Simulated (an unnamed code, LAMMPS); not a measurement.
**Localised basis functions on K+ PF6- in ethylene carbonate and tetrahydrofuran at 330 K (87 atoms)**

Aim: test how closely localised support functions follow the reference on K+ PF6- in ethylene carbonate and tetrahydrofuran at 330 K (87 atoms), and at what cost. A setting counts as converged where the r.m.s. difference of forces stays under 1 % of the r.m.s. force.

Main program and level: unnamed code; Kohn-Sham DFT, PBE+D3(BJ), PAW (set soft_2), plane waves.

### Step 1. Set-up

The cell holds 87 atoms: 24 C, 15 O, 40 H, 1 P, 6 F and 1 K. Cell: a = 9.931 Å, b = 9.931 Å, c = 9.931 Å, α = 90.0°, β = 90.0°, γ = 90.0°. 4 ethylene carbonate, 3 tetrahydrofuran, 1 K+, 1 PF6- placed at random, at 1.28 g/cm³; overlaps pushed apart, then 10 ps at 550 K with stiff harmonic cages for PF6 and BF4 with UFF radii; Joung-Cheatham ions (J. Phys. Chem. B 112, 9020 (2008)); MMFF94 bonds, angles, torsions, charges and radii (Halgren, J. Comput. Chem. 17, 490 (1996)) in harmonic and 12-6 forms; charges of ions scaled by 0.8. Snapshot after 30 ps at 330 K and fixed volume.

Before any run, some limits are plain. The network of contacts between molecules at the start is that of the classical potential that made the cell, and needn't be the one that DFT or experiment would give. The density was typed from a rule of thumb and may lie off the real one at this temperature. The Brillouin zone is sampled at Γ only, in a cell whose shortest periodic width is 10 Å.

### Step 2. Making the structure

A classical potential makes the cell.

This step: classical MD, stiff harmonic cages for PF6 and BF4 with UFF radii; Joung-Cheatham ions (J. Phys. Chem. B 112, 9020 (2008)); MMFF94 bonds, angles, torsions, charges and radii (Halgren, J. Comput. Chem. 17, 490 (1996)) in harmonic and 12-6 forms; charges of ions scaled by 0.8 (LAMMPS 22 Jul 2025 - Update 4).

The input, in.lmp:

```
# K+ PF6- in ethylene carbonate and tetrahydrofuran
units real
atom_style full
boundary p p p
bond_style harmonic
angle_style harmonic
dihedral_style opls
improper_style harmonic
special_bonds lj 0 0 0.5 coul 0 0 0.75
read_data data.lmp
neigh_modify delay 0 every 1 check yes one 4000
comm_modify cutoff 12.0
timestep 0.5
thermo_style custom step time temp pe press density
thermo_modify norm yes
# push overlapping molecules apart
pair_style soft 2.6
pair_coeff * * 0.0
variable a equal ramp(1,60)
fix ad all adapt 1 pair soft a * * v_a
velocity all create 550 516008 mom yes dist gaussian
fix lim all nve/limit 0.03
fix lan all langevin 550 550 50 516009 zero yes
thermo 1000
run 3000 post no
unfix ad
pair_style lj/cut/coul/long 8.9
pair_modify mix arithmetic tail yes
pair_coeff 1 1 0.0678 3.3680   # C
pair_coeff 2 2 0.0763 3.0430   # O
pair_coeff 3 3 0.0216 2.5400   # H
pair_coeff 4 4 0.0763 2.9870   # O
pair_coeff 5 5 0.0678 3.4070   # C
pair_coeff 6 6 0.3050 3.6946   # P
# [... 20 lines left out ...]
compute msd all msd com yes
thermo 7500
fix md all nvt temp 330 330 100
run 30000 post no
print "== T330: mean square displacement over the hold $(c_msd[4]:%.2f) A^2"
unfix md
uncompute msd
write_dump all custom T330.dump id type xs ys zs modify sort id
```

Started as:

```console
$ lmp -in in.lmp -log none -nocite
```

Numbers of over 12 decimals in the logs are rounded to 6 here.

The log of the run:

```text
LAMMPS (22 Jul 2025 - Update 4)
Reading data file ...
  orthogonal box = (0 0 0) to (9.93101 9.93101 9.93101)
  87 atoms
  orthogonal box = (0 0 0) to (9.93101 9.93101 9.93101)
  97 bonds
  143 angles
  175 dihedrals
  4 impropers
WARNING: Bond/angle/dihedral extent > half of periodic box length
   Step          Time           Temp          PotEng         Press         Density
         0   0              550            0.50405297     4826.5335      1.2760015
      1000   500            524.38023      2.0036813      19886.932      1.2760015
      2000   1000           531.07852      1.7651239      11292.008      1.2760015
      3000   1500           503.97307      1.6481193      27485.047      1.2760015
WARNING: Bond/angle/dihedral extent > half of periodic box length
PPPM initialization ...
  G vector (1/distance) = 0.30014598
  grid = 6 6 6
[... 31 lines left out ...]
WARNING: Bond/angle/dihedral extent > half of periodic box length
   Step          Time           Temp          PotEng         Press         Density
[... 4 lines left out ...]
WARNING: Bond/angle/dihedral extent > half of periodic box length
WARNING: Bond/angle/dihedral extent > half of periodic box length
   Step          Time           Temp          PotEng         Press         Density
[... 2 lines left out ...]
     30000   29000          346.93674     -1.8726094      10825.295      1.2760015
     37500   36500          333.20618     -1.9465934     -1569.4513      1.2760015
     45000   44000          315.90278     -1.8152454     -5847.1994      1.2760015
     47000   46000          383.9035      -1.9015747      7596.0928      1.2760015
WARNING: Bond/angle/dihedral extent > half of periodic box length
== T330: mean square displacement over the hold 12.89 A^2
```

The input also reads data.lmp (atoms, bonds and types; not printed here).

### Step 3. Plane-wave single point

The first run uses the default basis; a harder plane-wave run follows as the reference for the support functions.

The input, input.yaml:

```yaml
crystal:
  lattice:
    - [9.93101, 0.0, 0.0]
    - [0.0, 9.93101, 0.0]
    - [0.0, 0.0, 9.93101]
  atoms:
    - { symbol: C, position: [0.55821, 0.98948, 0.54712] }
    - { symbol: C, position: [0.65734, 0.08668, 0.60822] }
    - { symbol: C, position: [0.59422, 0.1388, 0.73854] }
    - { symbol: O, position: [0.49988, 0.03389, 0.7759] }
    - { symbol: C, position: [0.44053, 0.99692, 0.64444] }
    - { symbol: H, position: [0.52384, 0.02093, 0.45335] }
    - { symbol: H, position: [0.61323, 0.89375, 0.53147] }
    - { symbol: H, position: [0.74213, 0.0289, 0.62614] }
    - { symbol: H, position: [0.68584, 0.16802, 0.54913] }
    - { symbol: H, position: [0.5346, 0.22593, 0.72453] }
    - { symbol: H, position: [0.66584, 0.14905, 0.81991] }
    - { symbol: H, position: [0.37036, 0.06866, 0.60966] }
    - { symbol: H, position: [0.39132, 0.90838, 0.64785] }
    - { symbol: C, position: [0.05918, 0.31107, 0.98981] }
    - { symbol: C, position: [0.16846, 0.22733, 0.93718] }
    - { symbol: C, position: [0.16298, 0.26848, 0.78218] }
    - { symbol: O, position: [0.02234, 0.30651, 0.75868] }
    - { symbol: C, position: [0.9518, 0.30792, 0.88326] }
    - { symbol: H, position: [0.02712, 0.28494, 0.09041] }
    - { symbol: H, position: [0.10216, 0.42024, 0.01052] }
    - { symbol: H, position: [0.26335, 0.23261, 0.98361] }
    - { symbol: H, position: [0.13474, 0.12199, 0.95258] }
    - { symbol: H, position: [0.19532, 0.18709, 0.71533] }
    - { symbol: H, position: [0.23456, 0.35387, 0.77182] }
    - { symbol: H, position: [0.88232, 0.22423, 0.88848] }
    - { symbol: H, position: [0.89375, 0.39824, 0.89393] }
    - { symbol: C, position: [0.80196, 0.92498, 0.07238] }
    - { symbol: C, position: [0.87236, 0.7973, 0.02843] }
    - { symbol: C, position: [0.91225, 0.73574, 0.15547] }
    - { symbol: O, position: [0.80634, 0.76826, 0.25503] }
    - { symbol: C, position: [0.72824, 0.87735, 0.19818] }
    - { symbol: H, position: [0.87947, 0.00533, 0.09066] }
    - { symbol: H, position: [0.74503, 0.96505, 0.99106] }
    - { symbol: H, position: [0.81196, 0.73065, 0.96445] }
    - { symbol: H, position: [0.96983, 0.8118, 0.9731] }
    - { symbol: H, position: [0.00895, 0.77538, 0.19218] }
    - { symbol: H, position: [0.91633, 0.6277, 0.14611] }
    - { symbol: H, position: [0.72804, 0.95658, 0.2785] }
    - { symbol: H, position: [0.63468, 0.83979, 0.17665] }
    - { symbol: O, position: [0.22097, 0.65963, 0.09339] }
    - { symbol: C, position: [0.24961, 0.63894, 0.20953] }
    - { symbol: O, position: [0.34185, 0.7093, 0.28223] }
    - { symbol: C, position: [0.3201, 0.66192, 0.41424] }
    - { symbol: C, position: [0.28596, 0.52619, 0.39624] }
    - { symbol: O, position: [0.20718, 0.53284, 0.28046] }
    - { symbol: H, position: [0.22592, 0.70985, 0.45375] }
    - { symbol: H, position: [0.40994, 0.67663, 0.48015] }
    - { symbol: H, position: [0.23107, 0.49918, 0.48221] }
    - { symbol: H, position: [0.37329, 0.46162, 0.38176] }
    - { symbol: O, position: [0.35, 0.03125, 0.15773] }
    - { symbol: C, position: [0.25981, 0.04569, 0.24039] }
    - { symbol: O, position: [0.27603, 0.08738, 0.37018] }
    - { symbol: C, position: [0.15027, 0.10452, 0.43334] }
    - { symbol: C, position: [0.07419, 0.00762, 0.34533] }
    - { symbol: O, position: [0.12778, 0.01968, 0.21327] }
    - { symbol: H, position: [0.12117, 0.21174, 0.42022] }
    - { symbol: H, position: [0.15376, 0.07583, 0.5401] }
    - { symbol: H, position: [0.96616, 0.02536, 0.35544] }
    - { symbol: H, position: [0.08206, 0.90644, 0.37892] }
    - { symbol: O, position: [0.16854, 0.85115, 0.72875] }
    - { symbol: C, position: [0.07397, 0.78095, 0.69998] }
    - { symbol: O, position: [0.96344, 0.83794, 0.6438] }
    - { symbol: C, position: [0.86692, 0.73489, 0.63604] }
    - { symbol: C, position: [0.95908, 0.61314, 0.63015] }
    - { symbol: O, position: [0.06914, 0.64587, 0.70427] }
    - { symbol: H, position: [0.79599, 0.75319, 0.55988] }
    - { symbol: H, position: [0.8198, 0.74501, 0.73534] }
    - { symbol: H, position: [0.98727, 0.59947, 0.52426] }
    - { symbol: H, position: [0.90601, 0.53139, 0.67093] }
    - { symbol: O, position: [0.91336, 0.25897, 0.35253] }
    - { symbol: C, position: [0.82256, 0.3075, 0.28646] }
    - { symbol: O, position: [0.73344, 0.23825, 0.20822] }
    - { symbol: C, position: [0.65215, 0.33658, 0.13951] }
    - { symbol: C, position: [0.65417, 0.45123, 0.23458] }
    - { symbol: O, position: [0.77051, 0.42727, 0.32104] }
    - { symbol: H, position: [0.55202, 0.29352, 0.11124] }
    - { symbol: H, position: [0.70221, 0.35407, 0.04598] }
    - { symbol: H, position: [0.5628, 0.45168, 0.29195] }
    - { symbol: H, position: [0.6654, 0.54279, 0.18134] }
    - { symbol: P, position: [0.50895, 0.56054, 0.7675] }
    - { symbol: F, position: [0.37279, 0.63494, 0.74563] }
    - { symbol: F, position: [0.48017, 0.47718, 0.63083] }
    - { symbol: F, position: [0.44884, 0.44027, 0.86199] }
    - { symbol: F, position: [0.6541, 0.48268, 0.7802] }
    - { symbol: F, position: [0.54539, 0.64624, 0.89951] }
    - { symbol: F, position: [0.58856, 0.67674, 0.67559] }
    - { symbol: K, position: [0.36744, 0.85287, 0.94907] }
kpoints:
  mp_grid: { grid: [1, 1, 1] }
hamiltonian:
  xc: pbe
  dispersion: d3bj
scf:
  occupations: { method: fermi_dirac, width: 0.05 }
output:
  forces: true
  stress: true
  populations: true
  dos:
    method: { smearing: { sigma: 0.15 } }
    de: 0.1
    projected: { site_lists: { C: [C], F: [F], H: [H], K: [K], O: [O] } }
  eigenvalues: true
  write_density: true
  write_potential: true
  volumetric_format: npy
```

Started as:

```console
$ dft run input.yaml --threads 8 --pin off --max-ram 15872MiB --backend cpu --events-out ev --progress --plain --runs-dir out
```

The log of the run:

```text
Engine: dft, aarch64-unknown-linux-gnu
Pseudopotentials: kind: paw
Pseudopotential: C, paw, valence charge 4, recommended cutoff 420 eV (normal), C.paw
Pseudopotential: O, paw, valence charge 6, recommended cutoff 420 eV (normal), O.paw
Pseudopotential: H, paw, valence charge 1, recommended cutoff 420 eV (normal), H.paw
Pseudopotential: P, paw, valence charge 5, recommended cutoff 420 eV (normal), P.paw
Pseudopotential: F, paw, valence charge 7, recommended cutoff 420 eV (normal), F.paw
Pseudopotential: K, paw, valence charge 9, recommended cutoff 420 eV (normal), K.paw
[... 5 lines on functional and potentials left out ...]
Crystal: 87 atoms, lattice volume = 979.445 Å³
Basis set: ecut = 420 eV, 19213 PW (Γ), exchange–correlation on 144×144×144 points (8 copies of the dense FFT grid, shifted against one another)
Bands: 228, of which v1, the nominal top of the filled ones, is band 141 counted from 1 (140 counted from 0)
Symmetry: 1 space group operations
Space group: P1 (ITA 1), of the structure as read, at distance tolerance 9.9e-5 Å
k-points: 1
[... 13 lines on functional and potentials left out ...]
Initial density: superposition of atomic densities (neutral atoms: chi_scale 0, normalization atom), corrected by the library's trained network
Initial wavefunctions: pseudopotential atomic-orbital guess
Functional: x = pbe(κ = 0.804, μ = 0.219515), c = pbe(β = 0.066725)
SCF iter   1: F=—  HF=-22314.880406 eV  |F-HF|=—  |Δ(HF+E_count)|=         —  Δρ=6.31e-3  dr2=7.00e-1  ethr=1.77e-3  ⟨swp⟩=6.0  Hψ=1123  notcnv=0  defer=63
preconditioner: auto → Resta (q_TF=auto, 2.217 Å⁻¹)  ε∞=2.4  [insulator: Δε(μ)=4.851 eV  Ē_g=16.448 eV  σ=0.050 eV  W_gap=1.00  n_scr=178 (ndim 8)  ℏωp=19.5 eV  f_vac=0.283  D(μ)=0.00/eV (n_scr^D=0)  ε∞_Penn≈2.4]
SCF iter   2: F=—  HF=-22314.686832 eV  |F-HF|=—  |Δ(HF+E_count)|=   1.94e-1  Δρ=3.48e-3  dr2=1.68e-1  ethr=2.48e-4  ⟨swp⟩=3.0  Hψ=295  notcnv=0  defer=82
SCF iter   3: F=—  HF=-22314.639975 eV  |F-HF|=—  |Δ(HF+E_count)|=   4.69e-2  Δρ=1.97e-3  dr2=5.91e-2  ethr=5.96e-5  ⟨swp⟩=2.0  Hψ=279  notcnv=0  defer=82
SCF iter   4: F=—  HF=-22314.622117 eV  |F-HF|=—  |Δ(HF+E_count)|=   1.79e-2  Δρ=8.24e-4  dr2=9.04e-3  ethr=2.10e-5  ⟨swp⟩=2.0  Hψ=395  notcnv=0  defer=82
SCF iter   5: F=—  HF=-22314.619730 eV  |F-HF|=—  |Δ(HF+E_count)|=   2.39e-3  Δρ=4.18e-4  dr2=1.70e-3  ethr=3.21e-6  ⟨swp⟩=2.0  Hψ=274  notcnv=0  defer=82
SCF iter   6: F=—  HF=-22314.619478 eV  |F-HF|=—  |Δ(HF+E_count)|=   2.51e-4  Δρ=1.81e-4  dr2=2.82e-4  ethr=6.03e-7  ⟨swp⟩=3.0  Hψ=291  notcnv=0  defer=82
SCF iter   7: F=—  HF=-22314.619451 eV  |F-HF|=—  |Δ(HF+E_count)|=   2.71e-5  Δρ=4.31e-5  dr2=1.76e-5  ethr=1.00e-7  ⟨swp⟩=3.0  Hψ=270  notcnv=0  defer=82
SCF iter   8: F=—  HF=-22314.620605 eV  |F-HF|=—  |Δ(HF+E_count)|=   1.15e-3  Δρ=2.24e-5  dr2=4.12e-6  ethr=6.23e-9  ⟨swp⟩=2.0  Hψ=284  notcnv=0  defer=82
SCF iter   9: F=—  HF=-22314.620605 eV  |F-HF|=—  |Δ(HF+E_count)|=   2.57e-7  Δρ=9.16e-6  dr2=6.96e-7  ethr=1.46e-9  ⟨swp⟩=2.0  Hψ=362  notcnv=0  defer=82
SCF iter  10: F=-22314.620606 eV  HF=-22314.620605 eV  |F-HF|=2.16e-9  |Δ(HF+E_count)|=   3.39e-8  Δρ=2.83e-6  dr2=6.67e-8  ethr=3.55e-11  ⟨swp⟩=23.0  Hψ=2378  notcnv=0
SCF 1 converged in 10 iterations: F = -22314.620606 eV  dr2 = 6.67e-8
  greatest PAW one-centre occupation: 0.987 electrons in one spin orbital (limit 2), on the K atom at site 86 (counted from 0), in its partial waves of l = 0
WARN: The input density's exchange-correlation potential varies sharply where the density is thin. Do not read a vacuum level from v_tot or v_xc, or from such a field of the output density. On a cell that repeats whose density bears no net charge and no dipole along the vacuum's axis use v_es (v_loc + v_h of the components); [...]
SCF converged after 10 iterations
Free energy (F): -22314.620606 eV
Harris-Foulkes:  -22314.620605 eV  (|F-HF|=2.16e-9)
Internal energy: -22314.620606 eV  (E = F + TS)
E sigma→0 (E₀):  -22314.620606 eV
Fermi energy:    1.929598 eV
--- Per-component energies (eV) ---
  E_band       = -2479.853742
  E_kinetic    = 6985.999942
  E_local      = -25098.100875  (includes V_loc(G=0)·N_el)
  E_nonlocal   = 1927.919680
  E_hartree    = 9508.933405
  E_xc         = -3297.878789
  E_vxc        = -4146.013287  (∫ρ·V_xc dr)
  E_paw        = -7338.143983  (= ΣΔE_a)
  E_vpaw       = -1167.523827  (= ΣTr[D̂ρ^β])
  E_aug_tail   = -0.006904  (compensation charges beyond the density's cutoff)
  E_ewald      = -4999.110664
  E_disp       = -4.232417  (pairwise vdW)
  E_smearing   = -0.000000  (= −TS)
  E_closure    = 0.000000  (closes the sum)
  Σ components = -22314.620606   (vs F -22314.620606, Δ=0.00e0)
--- Forces (eV/Å), atoms counted from 1 ---
  atom   1  C      0.37111519    -0.29967862     0.75926023
  atom   2  C     -1.02551654     0.34414412     1.02742889
  atom   3  C      0.01306360    -1.81663792    -0.10984914
  atom   4  O     -0.84491414    -0.61343292    -0.73805045
  atom   5  C      3.05057756     1.04204374     0.67659513
  atom   6  H     -0.59036767     0.62125014    -2.03270762
  atom   7  H     -0.87199084    -0.08895844     0.38533208
  atom   8  H      2.20198209    -0.84086711     0.80683449
  atom   9  H      0.54145043     1.65360029    -1.48971089
  atom  10  H     -0.34385283     1.49054132    -0.22470758
  atom  11  H      0.22667924     0.23680021     0.40622038
  atom  12  H     -0.83348497     1.48256160    -0.20462595
  atom  13  H     -1.75944393    -3.26107932     0.79934932
  atom  14  C      0.61906379     2.97921174     1.77247395
[...]
atom  86  F     -0.46037578     0.06316619     0.05793343
  atom  87  K     -0.02351559     0.10554945    -0.25032887
  max |Σ_I F_I| component: 7.53e-5 eV/Å
--- Stress (GPa, compression-positive) ---
        4.171918       0.485512       0.369713
        0.485511       5.051604      -0.717465
        0.369713      -0.717464       2.098597
  P = ⅓ Tr σ = 3.7740 GPa (37.740 kbar)
--- Band table (eV) ---
  k-point 0: bands = ["-28.6852", "-26.2052", "-24.8868", "-24.4874", [... 212 levels ...], "10.8018", "10.8274", "10.8921", "10.9481", "11.0579", "11.1100", "11.1881", "11.2559", "11.3109", "11.3780", "11.4509", "11.5161"]
--- Löwdin populations: 87 sites ---
  site symbol       q [e]
     0      C      4.2975
     1      C      4.3237
     2      C      4.0585
[...]
86      K      8.1533
  spilling = 0.012748 (of n_electrons = 282.000000)
```

Run time: 5 s. Hardware: 8 threads of Arm Neoverse V2, shared host; peak memory 1.1 GiB.

The program notes that the exchange-correlation potential is rough where the density is thin.

Read from the output:

```
free energy                                      : -22314.6206 eV
free energy per atom                             : -256.4899 eV/atom
SCF cycles                                       : 10
pressure                                         : 3.774 GPa
r.m.s. force component                           : 1.048 eV/Å
longest force                                    : 4.341 eV/Å
Fermi energy                                     : 1.93 eV
gap (highest filled to lowest empty level) : 3.993 eV
spilling of the projection                       : 0.01275
```

The r.m.s. force component of 1.0 eV/Å sets the scale for the differences below.

### Step 4. Plane waves at 750 eV (750 eV)

The grid of the support functions holds more waves than the default cutoff, so they are judged against a harder plane-wave run.

input.yaml, the sections that differ from step 3:

```yaml
output:
  forces: true
  eigenvalues: true
basis:
  ecutwfc: "750 eV"
# crystal, kpoints, hamiltonian, scf: as in step 3
```

The log of the run:

```text
[...]
Crystal: 87 atoms, lattice volume = 979.445 Å³
Basis set: ecut = 750 eV, 45769 PW (Γ), exchange–correlation on 180×180×180 points (8 copies of the dense FFT grid, shifted against one another)
Bands: 228, of which v1, the nominal top of the filled ones, is band 141 counted from 1 (140 counted from 0)
Symmetry: 1 space group operations
[...]
k-points: 1
[...]
SCF iter   1: F=—  HF=-22315.221818 eV  |F-HF|=—  |Δ(HF+E_count)|=         —  Δρ=6.42e-3  dr2=7.01e-1  ethr=1.77e-3  ⟨swp⟩=7.0  Hψ=1184  notcnv=0  defer=43
[...]
SCF iter   3: F=—  HF=-22314.975908 eV  |F-HF|=—  |Δ(HF+E_count)|=   4.88e-2  Δρ=1.98e-3  dr2=6.01e-2  ethr=6.01e-5  ⟨swp⟩=2.0  Hψ=279  notcnv=0  defer=17
automatic band count: iteration 3 solves 163 bands in place of 228: the levels show a gap, and the empty bands left out lie too high to hold charge; the band table lists the bands solved (type scf.n_extra_bands for more)
SCF iter   4: F=—  HF=-22314.957253 eV  |F-HF|=—  |Δ(HF+E_count)|=   1.87e-2  Δρ=7.75e-4  dr2=8.28e-3  ethr=2.13e-5  ⟨swp⟩=2.0  Hψ=320  notcnv=0  defer=17
SCF iter   5: F=—  HF=-22314.955128 eV  |F-HF|=—  |Δ(HF+E_count)|=   2.13e-3  Δρ=4.27e-4  dr2=1.74e-3  ethr=2.94e-6  ⟨swp⟩=2.0  Hψ=279  notcnv=0  defer=17
[...]
SCF iter   9: F=—  HF=-22314.955174 eV  |F-HF|=—  |Δ(HF+E_count)|=   7.17e-7  Δρ=1.10e-5  dr2=1.01e-6  ethr=1.36e-9  ⟨swp⟩=3.0  Hψ=285  notcnv=0  defer=17
SCF iter  10: F=-22314.955174 eV  HF=-22314.955174 eV  |F-HF|=1.28e-8  |Δ(HF+E_count)|=   1.98e-8  Δρ=2.70e-6  dr2=6.05e-8  ethr=3.55e-11  ⟨swp⟩=16.0  Hψ=930  notcnv=0
SCF 1 converged in 10 iterations: F = -22314.955174 eV  dr2 = 6.05e-8
[...]
SCF converged after 10 iterations
Free energy (F): -22314.955174 eV
[...]
Internal energy: -22314.955174 eV  (E = F + TS)
E sigma→0 (E₀):  -22314.955174 eV
Fermi energy:    1.928820 eV
[...]
Σ components = -22314.955174   (vs F -22314.955174, Δ=0.00e0)
--- Forces (eV/Å), atoms counted from 1 ---
  atom   1  C      0.37354763    -0.30520404     0.74762255
  atom   2  C     -1.01320949     0.34717433     1.02251915
  atom   3  C      0.01248638    -1.80790007    -0.10188630
  atom   4  O     -0.84478500    -0.61267393    -0.73619158
[...]
atom  87  K     -0.02324726     0.10545938    -0.25021913
  max |Σ_I F_I| component: 9.69e-5 eV/Å
--- Band table (eV) ---
[...]
```

Run time: 5.6 s. Hardware: 8 threads; peak memory 2.1 GiB.

Forces differ from the reference by 5.4 meV/Å r.m.s., 0.51 % of their size, within a tolerance of 1 %; the energy by -3.8 meV/atom.

(Part 1 of 3 ends here.)

[Logs are printed without paths, hosts, clocks, repeated set-up lines and the standing remarks that a program may print on its own settings, such as how far it seeks lower states.]

[Hosts, paths, dates, database ids (printed as entryN), source tags and the programs' standing remarks are cut or masked in the printed files.]

[The MMFF94 radii named for the starting cell were scaled by 0.96; in molecules described by MMFF94, hydrogen bound to N, O or S took a small fixed 12-6 site in their place.]
